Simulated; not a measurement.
## The PbSe/SnTe superlattice along [001]: levels across the interface

How do the two sides of the PbSe/SnTe superlattice along [001] line up? Spin–orbit coupling is left out of the bands throughout.

Method: DFT, LDA, plane-wave PAW, default files, scalar-relativistic.

Report form: the programs' logs are mostly left out.

### 1. The starting structure

The cell holds 16 atoms: 4 Pb, 4 Se, 4 Sn and 4 Te. Its edges and angles: a = 4.456 Å, b = 4.456 Å, c = 24.630 Å, α = 90.0°, β = 90.0°, γ = 90.0°. It derives from PbSe and SnTe. How the cell was made: superlattice; lower half PbSe; upper half SnTe; 4 atomic planes a side; in-plane lattice 6.3017 Å as the cubic edge. The structure's axis is c.

### 2. Relaxation

Atoms near a foreign or missing neighbour move off the ideal sites, so they are relaxed first.

input.yaml reads:

```yaml
crystal:
  lattice:
    - [4.455974803, 0.0, 0.0]
    - [0.0, 4.455974803, 0.0]
    - [0.0, 0.0, 24.62952]
  atoms:
    - { symbol: Pb, position: [0.0, 0.0, 0.0] }
    - { symbol: Se, position: [0.5, 0.5, 0.0] }
    - { symbol: Pb, position: [0.5, 0.5, 0.1220701824] }
    - { symbol: Se, position: [0.0, 0.0, 0.1220701824] }
    - { symbol: Pb, position: [0.0, 0.0, 0.2441403649] }
    - { symbol: Se, position: [0.5, 0.5, 0.2441403649] }
    - { symbol: Pb, position: [0.5, 0.5, 0.3662105473] }
    - { symbol: Se, position: [0.0, 0.0, 0.3662105473] }
    - { symbol: Sn, position: [0.0, 0.0, 0.4882807298] }
    - { symbol: Te, position: [0.5, 0.5, 0.4882807298] }
    - { symbol: Sn, position: [0.5, 0.5, 0.6162105473] }
    - { symbol: Te, position: [0.0, 0.0, 0.6162105473] }
    - { symbol: Sn, position: [0.0, 0.0, 0.7441403649] }
    - { symbol: Te, position: [0.5, 0.5, 0.7441403649] }
    - { symbol: Sn, position: [0.5, 0.5, 0.8720701824] }
    - { symbol: Te, position: [0.0, 0.0, 0.8720701824] }
kpoints:
  mp_grid: { grid: [6, 6, 1] }
scf:
  occupations: { method: fermi_dirac, width: 0.02 }
  n_extra_bands: 16
hamiltonian:
  xc: lda
  pseudopotentials: { kind: paw }
output:
  forces: true
relax:
  f_tol: 0.03
  max_steps: 40
  cell: { fix: [a, b, angles] }
```

Command:

```console
> dft run input.yaml --threads 4 --pin off --max-ram 10240MiB --backend cpu --events-out ev --progress --plain --runs-dir out
```

Run time: 81 s. Hardware: 4 threads of Intel Xeon Platinum 8488C (Sapphire Rapids), shared host; peak memory 1.8 GiB.

Step by step:

```csv
step,energy less that of the first step (eV),largest force component (eV/Å),pressure (GPa),volume (Å³)
1,0.0000,0.6019,-2.50,489.04
2,-0.0907,0.2219,-2.51,487.15
3,-0.1181,0.0837,-2.49,487.01
4,-0.1226,0.0396,-2.45,486.86
5,-0.1231,0.0412,-2.48,487.22
6,-0.1237,0.0080,-2.46,486.97
7*,-0.1234,0.0080,-2.46,486.97
```

Relaxation steps marked * repeat the geometry before them on a plane-wave basis chosen anew for their cell, so energy and pressure can jump there.

Forces are held to the 8 operations that the run works with; a distortion that breaks them can't arise in this run.

```csv
cell as run,before,after,change
a (Å),4.456,4.456,+0.0 %
b (Å),4.456,4.456,+0.0 %
c (Å),24.630,24.525,-0.4 %
volume (Å³/atom),30.56,30.44,-0.4 %
```

The atoms that moved most (Å, as changes of fractional coordinates times the final cell):

```csv
atom,dx,dy,dz,length
Sn15,0.000,0.000,0.129,0.129
Se2,0.000,0.000,-0.111,0.111
Te10,0.000,0.000,0.095,0.095
Sn11,0.000,0.000,0.087,0.087
Pb7,0.000,0.000,-0.074,0.074
Sn9,0.000,0.000,-0.064,0.064
Se6,0.000,0.000,-0.062,0.062
Te14,0.000,0.000,0.054,0.054
```

Numbers from this step:

- free energy: -118775.2995 eV
- energy at zero smearing: -118775.2995 eV
- Fermi energy: 8.862 eV
- symmetry operations: 8
- pressure: -2.459 GPa

The relaxation ends with a largest force component of 0.0080 eV/Å.

### 3. Layer-resolved bands, DOS and potential

The main run: states along the in-plane path, weighed by the side they lie on, with the projected DOS and the planar potential.

input.yaml reads:

```yaml
crystal:
  lattice:
    - [4.455974803, 0.0, 0.0]
    - [0.0, 4.455974803, 0.0]
    - [0.0, 0.0, 24.5254392515]
  atoms:
    - { symbol: Pb, position: [0.0, 0.0, -0.0001136302] }
    - { symbol: Se, position: [0.5, 0.5, -0.0045247976] }
    - { symbol: Pb, position: [0.5, 0.5, 0.120345377] }
    - { symbol: Se, position: [0.0, 0.0, 0.1218479807] }
    - { symbol: Pb, position: [0.0, 0.0, 0.2426456318] }
    - { symbol: Se, position: [0.5, 0.5, 0.2416267796] }
    - { symbol: Pb, position: [0.5, 0.5, 0.3632064191] }
    - { symbol: Se, position: [0.0, 0.0, 0.368069971] }
    - { symbol: Sn, position: [0.0, 0.0, 0.485677358] }
    - { symbol: Te, position: [0.5, 0.5, 0.4921675388] }
    - { symbol: Sn, position: [0.5, 0.5, 0.6197686945] }
    - { symbol: Te, position: [0.0, 0.0, 0.6171937545] }
    - { symbol: Sn, position: [0.0, 0.0, 0.743319872] }
    - { symbol: Te, position: [0.5, 0.5, 0.7463380774] }
    - { symbol: Sn, position: [0.5, 0.5, 0.8773263218] }
    - { symbol: Te, position: [0.0, 0.0, 0.8713504894] }
kpoints:
  mp_grid: { grid: [6, 6, 1] }
scf:
  occupations: { method: fermi_dirac, width: 0.02 }
  n_extra_bands: 24
hamiltonian:
  xc: lda
  pseudopotentials: { kind: paw }
output:
  forces: true
  stress: true
  write_potential: true
  volumetric_format: []
  efg: { contact_densities: true }
  dos:
    projected: true
    de: 0.05
    e_range: [-30, 12]
    nscf_kmesh: { grid: [8, 8, 2] }
    method: { smearing: { sigma: 0.1, scheme: gaussian } }
  eigenstates:
    kpoints:
      - [0.5, 0.5, 0.0]
      - [0.46428571, 0.46428571, 0.0]
      - [0.42857143, 0.42857143, 0.0]
      - [0.39285714, 0.39285714, 0.0]
      - [0.35714286, 0.35714286, 0.0]
      - [0.32142857, 0.32142857, 0.0]
      # [... 26 more points ...]
      - [0.5, 0.4, 0.0]
      - [0.5, 0.45, 0.0]
    e_range: [-8.0, 6.0]
    unfold:
      supercell_matrix: [[1, 0, 0], [0, 1, 0], [0, 0, 1]]
      layers: { axis: 3, edges: [0.06207, 0.18207, 0.55621, 0.67621] }
```

Elapsed: 2 min, on 4 threads; peak memory 2.8 GiB; 7.8 min of CPU time.

This step gave:

- zero of energy: valence-band maximum
- share of occupied states in no projected shell: 0.0027 of the occupied states in the window

A(k,E), total over k along the path and E. Zero: top of the filled bands on the mesh.

Ten even steps from '0' (0.1 eV⁻¹) to '9' (15.3 eV⁻¹), each cell a mean:
```
44455545655467974421121000015456544
55675532223766469743001233354787555
22124322112342222675432110245441222
00001321134433332267642001435300000
00000143433211111224565435353000000
11111234542000000002446886631111111
00000001200000000000134565321000000
00000000000000000000014444100000000
11110002321000000001222223311111111
00011132322222222233323333321110000
00000234554433234444457885342000000
11123333235556665446876446624421111
33342342334554445676432223676565333
23446753222245555542112222265445432
65555223444432322112211111125764566
34453333211111111100001100000264443
44532211110001110000100000000004544
32110000000111111100000000000000123
00000000001011111010000000000000000
11100001101111111110000000000000011
22222111111100000111110000000122222
00011121100011111001221222223221000
```
Columns: k along the path (Å⁻¹) from 0 to 2.41; rows upwards: E (eV) from -7.58 to 4.10.

A(k,E), PbSe middle over k along the path and E. Zero: top of the filled bands on the mesh.

Ten even steps from '0' (0.01 eV⁻¹) to '9' (2.22 eV⁻¹), each cell a mean:
```
44454445544357973321221000002356544
55665432334666369632001233334766555
00024211112320001574321110145251000
00001310023322222236632001432500000
00000233323211111123375435324000000
11111134441000000002314654341111111
00000001200000000000142343421000000
00000000000000000000003333100000000
11000000000000000000011111110000011
00000112221111111111233334200000000
00000134533322222334334664451000000
11113323244455655445676566325311111
22332242335554444566543222655554322
33335753222244445542222211263334333
55444222333323332111110111126654455
33343222211111111100000000000253333
44422211100000000000000000000003444
21000000000000000000000000000000012
00000000000000000000000000000000000
00000000000000000000000000000000000
00000000000000000000000000000000000
00000000001122222100000000000000000
```
Columns: k along the path (Å⁻¹) from 0 to 2.41; rows upwards: E (eV) from -7.58 to 4.10.

A(k,E), SnTe middle over k along the path and E. Zero: top of the filled bands on the mesh.

Values in eV⁻¹, 12 rows by 16 columns, each cell a mean:
```
0.69 0.89 0.84 0.63 0.83 1.10 1.18 1.17 0.77 0.27 0.24 0.31 0.66 1.15 0.95 0.69
0.42 0.41 0.64 0.41 0.47 0.76 0.64 0.75 1.15 0.84 0.31 0.25 0.77 0.77 0.35 0.43
0.22 0.20 0.35 0.71 0.75 0.42 0.27 0.30 0.55 1.09 0.92 0.85 0.79 0.14 0.18 0.22
0.05 0.07 0.12 0.37 0.30 0.04 0.03 0.03 0.07 0.44 1.22 1.26 0.43 0.19 0.09 0.05
0.27 0.25 0.21 0.56 0.53 0.16 0.08 0.09 0.24 0.52 0.68 0.88 0.48 0.25 0.26 0.27
0.07 0.10 0.40 0.63 0.76 0.76 0.68 0.80 0.85 0.82 1.16 0.98 0.57 0.24 0.09 0.07
0.45 0.53 0.64 0.48 0.59 0.94 0.97 0.96 1.09 1.06 0.59 0.51 1.05 0.88 0.54 0.45
0.77 0.91 0.90 0.67 0.54 0.67 0.83 0.71 0.42 0.32 0.33 0.40 0.67 1.00 0.87 0.78
0.66 0.75 0.59 0.52 0.39 0.28 0.30 0.27 0.21 0.14 0.13 0.16 0.15 0.52 0.89 0.65
0.70 0.38 0.17 0.07 0.21 0.41 0.46 0.42 0.22 0.06 0.02 0.02 0.02 0.04 0.27 0.70
0.49 0.30 0.25 0.30 0.33 0.45 0.51 0.48 0.34 0.21 0.03 0.02 0.03 0.05 0.22 0.49
0.43 0.62 0.65 0.60 0.49 0.20 0.05 0.14 0.47 0.62 0.53 0.51 0.61 0.80 0.68 0.43
```
Columns: k along the path (Å⁻¹) from 0 to 2.41; rows upwards: E (eV) from -7.58 to 4.10.

Peaks of A(k,E) at the labelled points: for each region the eleven nearest the zero at most, each over 6 % of that point's highest, less those above the energy where the solved bands run out; weight and spread sum the levels within three half widths or 0.3 eV, so near peaks share levels. Peaks of the spectral function, the first 40 of 93 rows:

```csv
point,weight on,E (eV),A (1/eV),weight near the peak,rms spread of levels (eV)
M,total,-4.9,13.98,6,0.11
M,total,-4.32,10.87,4,0.053
M,total,-3.54,17.94,6,0.035
M,total,-3.16,7.959,2,0
M,total,-2.36,12.06,4,0.028
M,total,-0.58,6.504,2,0.001
M,total,1.44,6.473,2,0.003
M,total,2.86,7.004,2,0
M,total,3.6,22.36,8,0.047
M,PbSe middle,-4.88,1.949,0.688,0.09
M,PbSe middle,-4.32,1.372,0.503,0.052
M,PbSe middle,-3.54,2.097,0.713,0.039
M,PbSe middle,-3.16,1.38,0.374,0
M,PbSe middle,-2.36,1.501,0.494,0.028
M,PbSe middle,-0.58,0.581,0.177,0.001
M,PbSe middle,1.42,0.765,0.237,0.002
M,PbSe middle,2.86,0.284,0.06,0
M,PbSe middle,3.6,3.311,1.15,0.042
M,SnTe middle,-4.9,1.457,0.778,0.12
M,SnTe middle,-4.32,1.352,0.498,0.053
M,SnTe middle,-3.58,2.188,0.738,0.036
M,SnTe middle,-3.18,0.619,0.136,0
M,SnTe middle,-2.34,1.419,0.465,0.027
M,SnTe middle,-0.58,1.012,0.313,0.001
M,SnTe middle,1.42,0.763,0.235,0.002
M,SnTe middle,2.86,1.413,0.427,0
M,SnTe middle,3.6,2.085,0.695,0.036
Γ,total,-3.4,9.541,6,0.101
Γ,total,-3.2,14.51,6,0.101
Γ,total,-2.7,11.74,4,0.047
Γ,total,-2.12,15.41,5,0.038
Γ,total,-1.76,11.19,4,0.099
Γ,total,-0.92,6.808,2,0.005
Γ,total,2.14,6.532,3,0.096
Γ,total,2.44,5.053,3,0.187
Γ,total,2.7,4.695,2,0.122
Γ,total,3,4.689,1,0
Γ,total,3.34,5.775,3,0.147
Γ,PbSe middle,-3.4,1.622,0.802,0.11
Γ,PbSe middle,-3.2,1.553,0.802,0.11
```

The DOS has structure finer than the step of the table below, so its rows give means over 1 eV, whole bins alone (the curve runs from -23.3 to 3.84 eV). Peaks (eV: height): total -21.4: 169, -17.1: 172; Se 4p -3.4: 4.95, -2.9: 5.83, -2.3: 6.95, -1.7: 6.03; Te 5p -2.9: 4.71, -2.3: 4.97, -1.6: 4.82, -0.6: 4.49; Sn 5p 1.1: 5.75, 1.8: 4.55, 3.2: 4.02, 3.7: 3.56; Pb 6p 1.6: 5.22, 2.3: 5.12, 3.2: 4.98, 3.7: 5.09.

DOS against E, zero at the top of the filled bands on the mesh; means over each step; 7 of 11 lines; values in states/eV/cell:

```csv
E (eV),total,Se 4p,Te 5p,Sn 5p,Pb 6p,Pb 6s,Sn 5s
-22,6.91,0.00116,0.00538,3.9e-4,1.8e-4,0,2.1e-5
-21,33.1,0.00313,0.0240,0.00196,5.3e-4,2.5e-5,9.4e-5
-20,0,0,0,0,0,0,0
-19,0,0,0,0,0,0,0
-18,0,0,0,0,0,0,0
-17,40.0,0.0629,0.00718,0.00266,0.0136,0.00146,3.3e-4
-16,0,0,0,0,0,0,0
-15,0,0,0,0,0,0,0
-14,0.213,0.00132,3.9e-4,0.00228,0.0134,0.0415,0.00163
-13,6.79,0.0286,0.0111,0.0997,0.735,0.329,0.0778
-12,2.85,0.00408,0.0357,0.245,0.0982,0.0177,0.274
-11,6.15,0.0118,0.0369,0.783,0.0800,0.0775,0.209
-10,0,0,0,0,0,0,0
-9,2.99,0.516,0.0576,0.00699,0.0245,2.24,0.0437
-8,6.01,0.572,0.452,0.0244,0.0408,3.65,0.863
-7,5.72,0.162,1.15,0.0794,0.0199,0.238,3.61
-6,1.07,0.0386,0.169,0.0134,0.00333,0.0257,0.611
-5,2.14,0.474,0.576,0.459,0.381,0.0189,0.156
-4,7.84,2.44,2.11,1.51,1.46,0.0843,0.113
-3,13.4,5.00,3.74,2.06,2.00,0.179,0.185
-2,14.0,5.84,4.39,1.62,1.19,0.354,0.290
-1,8.79,2.69,3.36,0.850,0.442,0.490,0.719
0,2.33,0.238,0.995,0.249,0.274,0.0418,0.390
1,8.29,0.412,0.395,3.30,3.13,0.0471,0.0666
2,10.3,0.949,0.996,3.32,4.04,0.0690,0.123
3,11.8,1.39,1.46,2.87,3.87,0.0472,0.122
```

Sums over each group's atoms; a table of it gives point samples, which can step over narrow peaks. Table of DOS of the group by E, zero at the top of the filled bands on the mesh; 7 of 20 lines; values in states/eV:

```csv
E (eV),other atoms: Se 4p,other atoms: Te 5p,other atoms: Sn 5p,other atoms: Pb 6p,other atoms: Pb 6s,other atoms: Sn 5s,other atoms: Te 5s
-18,0,0,0,0,0,0,0
-17,0.165,0.0277,0.00963,0.0321,0.00337,0.00116,0.0215
-16,0,0,0,0,0,0,0
-15,0,0,0,0,0,0,0
-14,0,0,1.6e-5,4.7e-5,2.2e-4,1.3e-5,1.0e-5
-13,0.0288,0.0123,0.0966,0.507,0.320,0.0802,0.0723
-12,0.00179,0.0231,0.130,0.0109,6.3e-4,0.176,0.660
-11,0.0138,0.0271,0.825,0.120,0.137,0.152,6.26
-10,0,0,0,0,0,0,0
-9,0.122,0.0148,0.00148,0.00363,0.443,0.00938,0.0107
-8,0.308,0.146,0.00877,0.0247,2.67,0.205,0.0338
-7,0.111,0.592,0.0515,0.0115,0.0828,2.16,0.174
-6,0.0515,0.176,0.0171,0.00216,0.0324,0.609,0.207
-5,0.213,0.350,0.278,0.194,0.00243,0.0477,0.0173
-4,1.74,1.52,1.12,1.09,0.0953,0.116,0.0352
-3,4.02,3.12,1.66,1.72,0.153,0.184,0.0757
-2,3.89,3.13,1.23,0.747,0.230,0.216,0.0762
-1,1.37,2.06,0.547,0.327,0.322,0.468,0.0392
0,0.0870,0.437,0.0873,0.214,0.0103,0.200,0.0235
1,0.354,0.228,3.27,2.52,0.0372,0.0475,0.316
2,0.564,0.690,2.49,2.15,0.0399,0.0865,0.166
3,0.973,1.12,2.35,2.77,0.0326,0.0763,0.109
```

Simulated valence spectra by photon energy, shown to 13 eV, since a deeper line would dwarf them at some energies; the 100 % can be that line's tail at the edge; this run's widths, added to any smearing of the DOS itself: Gaussian 0.6 eV, Lorentzian 0.1 eV plus 0.08 an eV of depth. Intensity against binding energy, zero at the top of the filled bands on the mesh; values in % of the maximum within 13 eV:

```csv
binding energy (eV),21.2 eV,40.8 eV,60 eV,1486.7 eV,9251.7 eV
-1,1.66,6.03,7.21,4.31,3.63
0,13.1,14.7,12.2,19.3,22.4
1,57.8,42.0,25.8,65.6,69.1
2,97.2,65.1,36.0,97.7,90.1
3,89.5,62.8,35.2,89.4,85.3
4,50.0,41.0,26.2,53.1,53.3
5,15.9,21.5,18.9,23.5,25.9
6,5.75,18.2,20.0,21.7,31.0
7,10.0,26.1,27.8,42.1,68.8
8,13.1,28.9,30.2,44.7,81.3
9,8.55,29.5,31.7,32.2,53.7
10,2.19,33.7,37.7,26.7,35.7
11,2.23,49.6,54.9,55.4,85.7
12,-,69.0,72.4,62.9,86.0
```

Maxima picked by a test of local sharpness, so broad peaks and shoulders can be missing; peaks within 0.45 eV of a curve's cut are left out. Valence peaks, by row:

```csv
photon energy (eV),binding energy (eV),height (% of the maximum within 13 eV),main shell,its share (%)
21.2,8.332,14.18,Se 4p,45.08
21.2,2.282,100,Se 4p,57.43
40.8,21.38,556.5,Sn 4d,87.66
40.8,17.03,2253,Pb 5d,99
40.8,8.532,30.32,Pb 5d,62.42
40.8,2.382,67.53,Se 4p,36.38
60,21.38,2116,Sn 4d,97.6
60,17.03,1742,Pb 5d,94.65
60,2.382,37.2,Se 4p,25.8
1487,21.38,605.3,Sn 4d,96.36
1487,17.03,726.1,Pb 5d,96.09
1487,12.78,78.02,Se 4s,47.7
1487,8.232,45.41,Pb 6s,40.06
1487,7.382,44.99,Sn 5s,38
1487,2.282,100,Se 4p,45.72
9252,21.38,132.1,Sn 4d,85.92
9252,17.03,582.1,Pb 5d,98.52
9252,12.68,100,Se 4s,58.14
9252,11.28,91.22,Te 5s,63.5
9252,8.282,84.73,Pb 6s,64.08
9252,2.332,92.84,Te 5p,36.07
```

From the top of the filled bands on the mesh. The planar mean, electrostatic potential by z:

z (Å), planar mean, electrostatic potential (eV) and a bar from the least value:
```
      0.0      -8.42 
      0.5      -6.09 ######
      1.0       0.89 #########################
      1.5       2.62 #############################
      2.0       0.09 #######################
      2.5      -6.86 ####
      3.0      -8.47 
      3.5      -6.15 ######
      4.0       0.89 #########################
      4.5       2.65 #############################
      5.0      -0.18 ######################
      5.5      -7.03 ####
      6.0      -8.45 
      6.5      -5.92 #######
      7.0       1.07 #########################
      7.5       2.60 #############################
      8.0      -0.13 ######################
      8.5      -6.97 ####
      9.0      -8.40 
      9.5      -5.86 #######
     10.0       1.00 #########################
     10.5       2.62 #############################
     11.0      -0.25 ######################
     11.5      -3.97 ############
     12.0      -1.18 ###################
     12.5      -3.69 #############
     13.0      -0.02 ######################
     13.5       2.92 ##############################
     14.0       1.62 ###########################
     14.5      -3.60 #############
     15.0      -1.59 ##################
     15.5      -3.02 ##############
     16.0      -2.16 #################
     16.5       2.36 #############################
     17.0       2.09 ############################
     17.5      -2.87 ###############
     18.0      -2.50 ################
     18.5      -2.06 #################
     19.0      -3.13 ##############
     19.5       2.05 ############################
     20.0       2.80 ##############################
     20.5      -0.78 ####################
     21.0      -3.51 #############
     21.5      -1.32 ###################
     22.0      -4.04 ############
     22.5       0.49 ########################
     23.0       2.66 #############################
     23.5       0.33 #######################
     24.0      -6.57 #####
```

The intensity has structure finer than the step of the table below, so its rows give means over 2 eV, whole bins alone (the curve runs from -23.3 to 1.44 eV). Peaks (eV: height): Se K-beta valence -2.4: 100.0; Se K-beta valence, E along x -2.3: 105; Se K-beta valence, E along y -2.3: 105; Se K-beta valence, E along z -2.6: 89.8; Se L3-N1 -12.8: 100.0.

Shapes are the site's partial DOS without matrix elements, which overweights lines from ligand s bands. Table of intensity by emission energy less the core level's binding energy, zero at the top of the filled bands on the mesh; means over each step; values in % of the unpolarised maximum:

```csv
emission energy less the core level's binding energy (eV),Se K-beta valence,"Se K-beta valence, E along x","Se K-beta valence, E along y","Se K-beta valence, E along z",Se L3-N1
-22,0.788,0.766,0.766,0.831,1.53
-20,1.04,1.01,1.01,1.09,2.55
-18,1.49,1.45,1.45,1.56,5.27
-16,1.95,1.90,1.90,2.05,12.7
-14,2.66,2.58,2.58,2.81,54.7
-12,4.29,4.10,4.10,4.66,72.0
-10,8.79,8.24,8.24,9.90,18.6
-8,15.6,14.4,14.4,18.2,12.4
-6,25.9,24.9,24.9,28.1,5.63
-4,67.4,68.1,68.1,66.2,3.68
-2,92.5,97.5,97.5,82.5,3.87
0,41.8,42.4,42.4,40.7,2.07
```

[end of part 1 of 2]

[Logs are printed without paths, hosts, clocks, repeated set-up lines and the standing remarks that a program may print on its own settings, such as how far it seeks lower states.]

[Hosts, paths, dates, database ids (printed as entryN), source tags and the programs' standing remarks are cut or masked in the printed files.]

[Maps of the electrostatic potential energy from the program leave out the sawtooth potential of an applied field or a dipole correction, so their vacuum need not be flat; work functions include it.]
